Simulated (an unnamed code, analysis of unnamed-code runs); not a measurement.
**A hop of H in BaLiF3 (Pm-3m), charge +1**

Wanted: path and barrier of a jump of H in BaLiF3 (Pm-3m) at charge +1. The case: H turning about F, in a cell of 135 host atoms with 1 H put in.

Calculated with the unnamed code; plane-wave PAW DFT, PBEsol; nudged elastic band between two relaxed defect structures at fixed charge in a uniform background.

This is a report of a sequence of runs, with most program output left out.

## (1) The starting structure

The cell holds 136 atoms: 27 Ba, 27 Li, 81 F and 1 H. Cell: a = 11.876 Å, b = 11.876 Å, c = 11.876 Å, α = 90.0°, β = 90.0°, γ = 90.0°. It derives from BaLiF3 (space group Pm-3m). Nearest the centre at fractional (0.609, 0.529, 0.529): H136 at 0.49 Å, F113 at 0.84 Å, Li67 at 1.38 Å, F74 at 2.11 Å, F85 at 2.11 Å, Ba131 at 2.41 Å, F70 at 2.68 Å, F69 at 2.68 Å. The cell carries charge +1.

The cell's shortest repeat is 11.9 Å.

## (2) Relaxation of the start point, charge +1

A barrier is counted from a minimum, so both ends are relaxed first. Small random displacements break the symmetry of the ideal sites, so that the defect can distort if it gains by it. The charge of +1 is set by the electron count, and a uniform background keeps the cell neutral.

qp1_c135k1s.start/input.yaml

```yaml
crystal:
  lattice:
    - [11.87583021, 0.0, 0.0]
    - [0.0, 11.87583021, 0.0]
    - [0.0, 0.0, 11.87583021]
  atoms:
    - { symbol: Ba, position: [0.0, 0.0, 0.0] }
    - { symbol: Li, position: [0.16666667, 0.16666667, 0.16666667] }
[... 20 atom lines left out ...]
    - { symbol: F, position: [0.0, 0.5, 0.5] }
[... 28 atom lines left out ...]
    - { symbol: Li, position: [0.5, 0.16666667, 0.5] }
[... 1 atom line left out ...]
    - { symbol: F, position: [0.5, 0.16666667, 0.33333333] }
[... 4 atom lines left out ...]
    - { symbol: F, position: [0.5, 0.16666667, 0.66666667] }
[... 2 atom lines left out ...]
    - { symbol: Li, position: [0.5, 0.5, 0.16666667] }
[... 2 atom lines left out ...]
    - { symbol: F, position: [0.5, 0.33333333, 0.16666667] }
    - { symbol: Ba, position: [0.33333333, 0.33333333, 0.33333333] }
    - { symbol: Li, position: [0.5, 0.5, 0.5] }
    - { symbol: F, position: [0.33333333, 0.5, 0.5] }
    - { symbol: F, position: [0.5, 0.5, 0.33333333] }
    - { symbol: F, position: [0.5, 0.33333333, 0.5] }
    - { symbol: Ba, position: [0.33333333, 0.33333333, 0.66666667] }
    - { symbol: Li, position: [0.5, 0.5, 0.83333333] }
    - { symbol: F, position: [0.33333333, 0.5, 0.83333333] }
    - { symbol: F, position: [0.5, 0.5, 0.66666667] }
    - { symbol: F, position: [0.5, 0.33333333, 0.83333333] }
[... 4 atom lines left out ...]
    - { symbol: F, position: [0.5, 0.66666667, 0.16666667] }
    - { symbol: Ba, position: [0.33333333, 0.66666667, 0.33333333] }
    - { symbol: Li, position: [0.5, 0.83333333, 0.5] }
    - { symbol: F, position: [0.33333333, 0.83333333, 0.5] }
    - { symbol: F, position: [0.5, 0.83333333, 0.33333333] }
    - { symbol: F, position: [0.5, 0.66666667, 0.5] }
    - { symbol: Ba, position: [0.33333333, 0.66666667, 0.66666667] }
[... 2 atom lines left out ...]
    - { symbol: F, position: [0.5, 0.83333333, 0.66666667] }
    - { symbol: F, position: [0.5, 0.66666667, 0.83333333] }
[... 7 atom lines left out ...]
    - { symbol: F, position: [0.66666667, 0.16666667, 0.5] }
[... 9 atom lines left out ...]
    - { symbol: F, position: [0.66666667, 0.5, 0.16666667] }
[... 2 atom lines left out ...]
    - { symbol: Ba, position: [0.66666667, 0.33333333, 0.33333333] }
    - { symbol: Li, position: [0.83333333, 0.5, 0.5] }
    - { symbol: F, position: [0.66666667, 0.5, 0.5] }
    - { symbol: F, position: [0.83333333, 0.5, 0.33333333] }
    - { symbol: F, position: [0.83333333, 0.33333333, 0.5] }
    - { symbol: Ba, position: [0.66666667, 0.33333333, 0.66666667] }
    - { symbol: Li, position: [0.83333333, 0.5, 0.83333333] }
    - { symbol: F, position: [0.66666667, 0.5, 0.83333333] }
    - { symbol: F, position: [0.83333333, 0.5, 0.66666667] }
[... 6 atom lines left out ...]
    - { symbol: Ba, position: [0.66666667, 0.66666667, 0.33333333] }
    - { symbol: Li, position: [0.83333333, 0.83333333, 0.5] }
    - { symbol: F, position: [0.66666667, 0.83333333, 0.5] }
    - { symbol: F, position: [0.83333333, 0.83333333, 0.33333333] }
    - { symbol: F, position: [0.83333333, 0.66666667, 0.5] }
    - { symbol: Ba, position: [0.66666667, 0.66666667, 0.66666667] }
[... 2 atom lines left out ...]
    - { symbol: F, position: [0.83333333, 0.83333333, 0.66666667] }
    - { symbol: F, position: [0.83333333, 0.66666667, 0.83333333] }
    - { symbol: H, position: [0.608754, 0.5, 0.557912] }
total_charge: 1
basis:
  ecutwfc: 420
  xc_grid: 2
hamiltonian:
  xc: pbesol
kpoints:
  mp_grid: { grid: [1, 1, 1], shift: [0.25, 0.25, 0.25] }
scf:
  occupations: { method: fixed }
  max_iter: 150
output:
  forces: true
relax:
  f_tol: 0.02
  max_steps: 70
  random_displacement: { amplitude: 0.03, seed: 1422 }
```

Run with:

```sh
$ dft run input.yaml --threads 32 --pin off --max-ram 84787MiB --backend cuda --events-out ev --progress --plain --runs-dir out --max-vram 78GiB
```

Wall time 9 s (1 × NVIDIA GB200 with 32 threads of Arm Neoverse V2, shared host); peak memory 1.4 GiB.

Relaxation path:

```csv
step,energy less that of the first step (eV),largest force component (eV/Å)
1,0.0000,3.0345
2,-1.4738,1.9078
3,-2.0624,1.2104
4,-2.3435,0.4619
5,-2.4600,0.1407
6,-2.4753,0.0547
7,-2.4759,0.0531
8,-2.4761,0.0281
9,-2.4762,0.0016
```

The atoms that moved most (Å, from the sites as typed, ahead of the random displacement, the mean shift of all atoms taken out):

| atom | dx | dy | dz | length |
| --- | --- | --- | --- | --- |
| H136 | -0.254 | 0.000 | 0.345 | 0.428 |
| Li67 | -0.259 | 0.000 | -0.263 | 0.369 |
| F74 | 0.225 | 0.000 | -0.146 | 0.268 |
| F113 | -0.141 | 0.000 | 0.220 | 0.261 |
| Ba131 | 0.107 | 0.174 | 0.102 | 0.228 |
| Ba116 | 0.107 | -0.174 | 0.102 | 0.228 |
| F73 | 0.065 | 0.000 | -0.123 | 0.139 |
| F114 | -0.118 | 0.000 | 0.061 | 0.133 |

Neighbours of H136 at the end:

```
 atom  distance (Å)
 F113         1.141
  F74         1.141
 Li67         1.834
  F85         2.450
  F70         2.451
Ba131         2.614
Ba116         2.614
 F119         3.081
 F118         3.081
```

Among the atoms that came to bonding distance: F74–H136 1.14 Å (from 1.83).

This step gave:

- free energy: -228879.8180 eV
- r.m.s. move of the farther half of the atoms: 0.01884 Å
- largest move from the ideal geometry of this structure, a common shift of the far atoms taken out: 0.4322 Å

The relaxation gained 2.476 eV and ended with a largest force component of 0.0016 eV/Å.

## (3) Relaxation of the end point, charge +1

The end point is relaxed in the same cell and settings, so that the two energies compare. Atoms more than 3.2 Å from the middle of the hop start where the first relaxation left them, the nearer ones on or close to their ideal places, with small random displacements.

qp1_c135k1s.end/input.yaml

```yaml
crystal:
  lattice:
    - [11.87583021, 0.0, 0.0]
    - [0.0, 11.87583021, 0.0]
    - [0.0, 0.0, 11.87583021]
  atoms:
    - { symbol: Ba, position: [0.00082467, 5.7e-06, 0.0009478] }
    - { symbol: Li, position: [0.16564251, 0.16604852, 0.16576665] }
[... 64 atom lines left out ...]
    - { symbol: Li, position: [0.5, 0.5, 0.5] }
[... 1 atom line left out ...]
    - { symbol: F, position: [0.5, 0.5, 0.33333333] }
    - { symbol: F, position: [0.5, 0.33333333, 0.5] }
[... 3 atom lines left out ...]
    - { symbol: F, position: [0.5, 0.5, 0.66666667] }
[... 10 atom lines left out ...]
    - { symbol: F, position: [0.5, 0.66666667, 0.5] }
[... 26 atom lines left out ...]
    - { symbol: Li, position: [0.83333333, 0.5, 0.5] }
    - { symbol: F, position: [0.66666667, 0.5, 0.5] }
[... 2 atom lines left out ...]
    - { symbol: Ba, position: [0.66666667, 0.33333333, 0.66666667] }
[... 2 atom lines left out ...]
    - { symbol: F, position: [0.83333333, 0.5, 0.66666667] }
[... 6 atom lines left out ...]
    - { symbol: Ba, position: [0.66666667, 0.66666667, 0.33333333] }
[... 4 atom lines left out ...]
    - { symbol: Ba, position: [0.66666667, 0.66666667, 0.66666667] }
[... 4 atom lines left out ...]
    - { symbol: H, position: [0.608754, 0.557912, 0.5] }
total_charge: 1
basis:
  ecutwfc: 420
  xc_grid: 2
hamiltonian:
  xc: pbesol
kpoints:
  mp_grid: { grid: [1, 1, 1], shift: [0.25, 0.25, 0.25] }
scf:
  occupations: { method: fixed }
  max_iter: 150
output:
  forces: true
relax:
  f_tol: 0.02
  max_steps: 70
  random_displacement: { amplitude: 0.01, seed: 1422 }
```

Elapsed: 8 s, on 1 × NVIDIA GB200 with 32 threads; peak memory 1.4 GiB.

Relaxation path:

```
step  energy less that of the first step (eV)  largest force component (eV/Å)
   1                                   0.0000                          3.1712
   2                                  -1.2027                          1.9092
   3                                  -1.7563                          0.9870
   4                                  -1.7523                          2.6641
   5                                  -1.9827                          0.4280
   6                                  -2.0638                          0.1062
   7                                  -2.0710                          0.0074
   8                                  -2.0710                          0.0074
```

Relaxation step 4 was tried and not accepted.

The atoms that moved most (Å, from the sites as typed, ahead of the random displacement):

| atom | dx | dy | dz | length |
| --- | --- | --- | --- | --- |
| H136 | -0.251 | 0.339 | -0.001 | 0.422 |
| Li67 | -0.262 | -0.262 | 0.000 | 0.371 |
| F85 | 0.228 | -0.149 | -0.001 | 0.272 |
| F113 | -0.140 | 0.214 | -0.002 | 0.256 |
| Ba126 | 0.102 | 0.101 | -0.175 | 0.226 |
| Ba131 | 0.103 | 0.101 | 0.172 | 0.225 |
| F83 | 0.067 | -0.123 | 0.003 | 0.141 |
| F73 | -0.063 | -0.006 | 0.120 | 0.136 |

Neighbours of H136 at the end:

| atom | distance (Å) |
| --- | --- |
| F113 | 1.139 |
| F85 | 1.143 |
| Li67 | 1.833 |
| F74 | 2.449 |
| F69 | 2.450 |
| Ba126 | 2.613 |
| Ba131 | 2.613 |
| F130 | 3.074 |
| F128 | 3.086 |

Among the atoms that came to bonding distance: F85–H136 1.14 Å (from 1.83).

This step gave:

| Item | Value |
| --- | --- |
| free energy | -228879.8179 eV |
| r.m.s. move of the farther half of the atoms | 0.01853 Å |
| largest move from the ideal geometry of this structure, a common shift of the far atoms taken out | 0.4241 Å |

The relaxation gained 2.071 eV and ended with a largest force component of 0.0075 eV/Å. The end lies within 1 meV of the start.

(Continued in part 2 of 2.)

[Logs are printed without paths, hosts, clocks, repeated set-up lines and the standing remarks that a program may print on its own settings, such as how far it seeks lower states.]

[Hosts, paths, dates, database ids (printed as entryN), source tags and the programs' standing remarks are cut or masked in the printed files.]
